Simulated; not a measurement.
# EuAsPt: easy axis and its convergence, part 2 of 2

Aim: the direction that the moments of EuAsPt prefer, and how far the answer is converged.

Plane-wave spin-polarised DFT; first run at PBEsol with U = 6 eV on Eu f; each input names its own settings.

So far: Starting point; Self-consistent state; Anisotropy on a 8×8×8 mesh.

## 3. Anisotropy on a 8×8×8 mesh (continued)

Level of this step: PBEsol with U = 6 eV on Eu f; plane-wave spin-polarised DFT, collinear, default PAW files, magnetocrystalline anisotropy from one run's states.

Force theorem, second variation; meV a cell from the first direction. Anisotropy, by row:

```csv
x,y,z,energy (meV),energy tetrahedra (meV),beyond first order (meV),spread (meV),spread tetrahedra (meV),on atom Eu1 (meV),on atom Eu2 (meV),on atom As3 (meV),on atom As4 (meV),on atom Pt5 (meV)
0,0,1,0,0,0.1977,0,0,0,0,0,0,0
-0.7071,0.7071,0,0.4292,0.5086,0.1984,2.195,3.782,0.03895,0.03895,0.002776,0.002776,0.1671
-1,0,0,0.4444,0.5161,0.1963,2.215,3.604,0.007674,0.09576,-0.03196,0.03495,0.2726
-0.5,0.5,0.7071,0.205,0.2458,0.1981,1.538,2.647,0.01253,0.01253,0.001682,0.001682,0.0838
```

Energies count from the first direction. The columns «spread» are the scatter between sub-meshes. A cell here is the cell of the run, with 6 atoms. «Beyond first order» is the run's estimate of what its approximation leaves out. The last columns give the parts found on single atoms (the first five of 6), which need not add up to the whole.

The directions spread over 0.444 meV a cell, the easiest of those tried, (0.00, 0.00, 1.00), lying 0° from the conventional c axis. The largest of the run's measures of uncertainty (scatter between sub-meshes where computed, gap between the sums, terms beyond first order) is 3.78 meV.

## 4. Anisotropy on a 16×16×16 mesh

Differences of this size are sensitive to the sampling, so the pass is repeated on another mesh.

The input, input.yaml:

```yaml
crystal:
  lattice:
    - [-2.1158131556, 2.1158131556, 7.4732050028]
    - [2.1158131556, -2.1158131556, 7.4732050028]
    - [2.1158131556, 2.1158131556, -7.4732050028]
  atoms:
    - { symbol: Eu, position: [0.74953758, 0.74953758, 0.0], spin: 6.9 }
    - { symbol: Eu, position: [0.49953758, 0.99953758, 0.5], spin: 6.9 }
    - { symbol: As, position: [0.33150603, 0.33150603, 0.0] }
    - { symbol: As, position: [0.08150603, 0.58150603, 0.5] }
    - { symbol: Pt, position: [0.91603045, 0.41603045, 0.5] }
    - { symbol: Pt, position: [0.16603045, 0.16603045, 0.0] }
magnetization:
  spin_polarized: true
kpoints:
  mp_grid: { grid: [12, 12, 12] }
hamiltonian:
  xc: pbesol
  hubbard: { sites: [{ species: Eu, l: f, u_eff: 6.0 }] }
scf:
  occupations: { method: fermi_dirac, width: 0.1 }
  lower_state_search: "off"
output:
  eigenstates:
    nscf_kmesh: { grid: [16, 16, 16] }
    top_band: c150
    magnetocrystalline_anisotropy: {}
checkpoint:
  read: ground.run
```

On the command line:

```
dft run input.yaml --threads 4 --pin off --max-ram 8192MiB --backend cpu --events-out ev --progress --plain --runs-dir out
```

Numbers of over 12 decimals in the logs are rounded to 6 here.

The program printed:

```text
[...]
Crystal: 6 atoms, lattice volume = 133.820 Å³
Basis set: ecut = 420 eV, 2585 PW (Γ), FFT grids on a1+a3, a2+a3, a3
Bands: 69, of which v1, the nominal top of the filled ones, is band 50 counted from 1 (49 counted from 0)
Symmetry: 8 space group operations
[...]
k-points: 163 of 1728 (time reversal used)
[...]
SCF iter   3: F=-51728.311972 eV  HF=-51728.311972 eV  |F-HF|=3.09e-9  |Δ(HF+E_count)|=  1.67e-10  Δρ=1.23e-6 (↑1.23e-6 ↓6.84e-7)  dr2=5.81e-9  dr2_m=3.79e-10  M=13.975 μB ∫|m|=14.269 μB  ethr=1.26e-11  ⟨swp⟩=1.6  Hψ=58424  notcnv=0
SCF 1 converged in 3 iterations: F = -51728.311972 eV  dr2 = 5.81e-9
[...]
Magnetocrystalline anisotropy: 0 of 349 k-points coupled
Magnetocrystalline anisotropy: 27 of 349 k-points coupled
[...]
Magnetocrystalline anisotropy: 349 of 349 k-points coupled
SCF converged after 3 iterations
Magnetization: 13.9748 μB (56.9874 up, 43.0126 down)
Absolute magnetization: 14.2659 μB (∫|ρ↑−ρ↓|, with the PAW one-centre terms)
[...]
Per-site moments (μB) at R_I (Å): [(6.889121, 1.333740), (6.889121, 1.333740), (-0.028071, 1.016516), (-0.028071, 1.016516), (-0.035722, 1.016516), (-0.035722, 1.016516)]
Free energy (F): -51728.311972 eV
[...]
Internal energy: -51728.229066 eV  (E = F + TS)
E sigma→0 (E₀):  -51728.270519 eV
Entropy (-TS):   -0.082906 eV (-13.818 meV/atom)
Fermi energy:    14.007492 eV
[...]
--- Band table (eV; the first three rows and the last of 326) ---
  k-point 0 ↑: bands = [... 46 lower, 12.4973, 12.5052, 12.5459, 12.5669, 12.6160, 12.6160, 12.7001, 13.4951, ... 15 higher]
  k-point 1 ↑: bands = [... 46 lower, 12.4897, 12.5038, 12.5339, 12.5633, 12.6090, 12.6216, 12.6837, 13.2641, ... 15 higher]
  k-point 2 ↑: bands = [... 46 lower, 12.4732, 12.5053, 12.5188, 12.5566, 12.5662, 12.6211, 12.6355, 12.9572, ... 15 higher]
  k-point 162 ↓: bands = [... 46 lower, 17.2886, 17.2886, 18.7638, 18.7638, 19.4702, 19.4702, 19.7408, 19.7408, ... 15 higher]
Occupation matrices written to <dir>
```

The job ended after 39 min (4 threads of Arm Neoverse N1, shared host; peak memory 4 GiB; 2.6 h of CPU time).

Numbers from this step:

```
free energy                     : -51728.3120 eV
magnetization                   : 13.97 μB
symmetry operations             : 8
final state                     : ferromagnetic
electrons in the Hubbard shells : 6.965, 6.965 electrons
kernel scale                    : 1.004
Goldstone residual              : 0.008193
uniaxial constants K1, K2       : 0.4255, 0.04745 meV
K1, K2 by tetrahedra            : 0.5626, 0.03309 meV
```

Force theorem, second variation; meV a cell from the first direction. Anisotropy, by row:

```csv
x,y,z,energy (meV),energy tetrahedra (meV),beyond first order (meV),spread (meV),spread tetrahedra (meV),on atom Eu1 (meV),on atom Eu2 (meV),on atom As3 (meV),on atom As4 (meV),on atom Pt5 (meV)
0,0,1,0,0,0.1989,0,0,0,0,0,0,0
-0.7071,0.7071,0,0.4659,0.589,0.1988,0.7273,1.033,0.04494,0.04494,0.003502,0.003502,0.1704
-1,0,0,0.4799,0.6022,0.1969,0.7286,1.127,0.01526,0.09883,-0.03001,0.03465,0.2792
-0.5,0.5,0.7071,0.2228,0.2879,0.199,0.5098,0.6949,0.01524,0.01524,0.001998,0.001998,0.08558
```

The directions spread over 0.480 meV a cell, the easiest of those tried, (0.00, 0.00, 1.00), lying 0° from the conventional c axis. The largest of the run's measures of uncertainty (scatter between sub-meshes where computed, gap between the sums, terms beyond first order) is 1.13 meV.

## 5. Convergence

| mesh | range of energies (meV a cell) | easiest, from c (°) | time |
| --- | --- | --- | --- |
| 8×8×8 | 0.444 | 0 | 10 min |
| 16×16×16 | 0.480 | 0 | 39 min |

## 6. Results

```json
{
  "easiest direction tried": "(0.00, 0.00, 1.00)",
  "angle of the lowest from c": "0°",
  "spread of the directions' energies": "0.480 meV a cell"
}
```

**Reading.** On the finest mesh the easiest of the directions tried lies 0° from the c axis, and turning to the hardest one tried costs 0.480 meV a cell of 6 atoms; the run's largest measure of uncertainty is 1.13 meV. Between the last two meshes the direction of the smeared sum stays and the size goes from 0.444 to 0.480 meV. Both sums on all meshes give this direction, though the scatter between sub-meshes is large.

**Limits.** The anisotropy of a 4f magnet from one run is uncertain in size and perhaps in sign, even with a half-filled shell. The anisotropy from dipole–dipole forces, which matters for large moments, is not included. The cell is a computed entry of a database, at its computed volume; whether it is the phase that this substance takes at low temperature was not checked, so the results belong to this structure alone. The program's own search for lower states was off in the run that this rests on. The 4f shell is half filled, so it carries no orbital moment to first order.

[Logs and program files are shortened in this print: banners, set-up blocks, solver, clock and traceback lines can be left out without a mark of their own.]

[Logs are printed without paths, hosts, clocks, repeated set-up lines and the standing remarks that a program may print on its own settings, such as how far it seeks lower states.]

[Hosts, paths, dates, database ids (printed as entryN), source tags and the programs' standing remarks are cut or masked in the printed files.]

[Where a cell is said to come from a database of computed structures, the database is the Materials Project.]
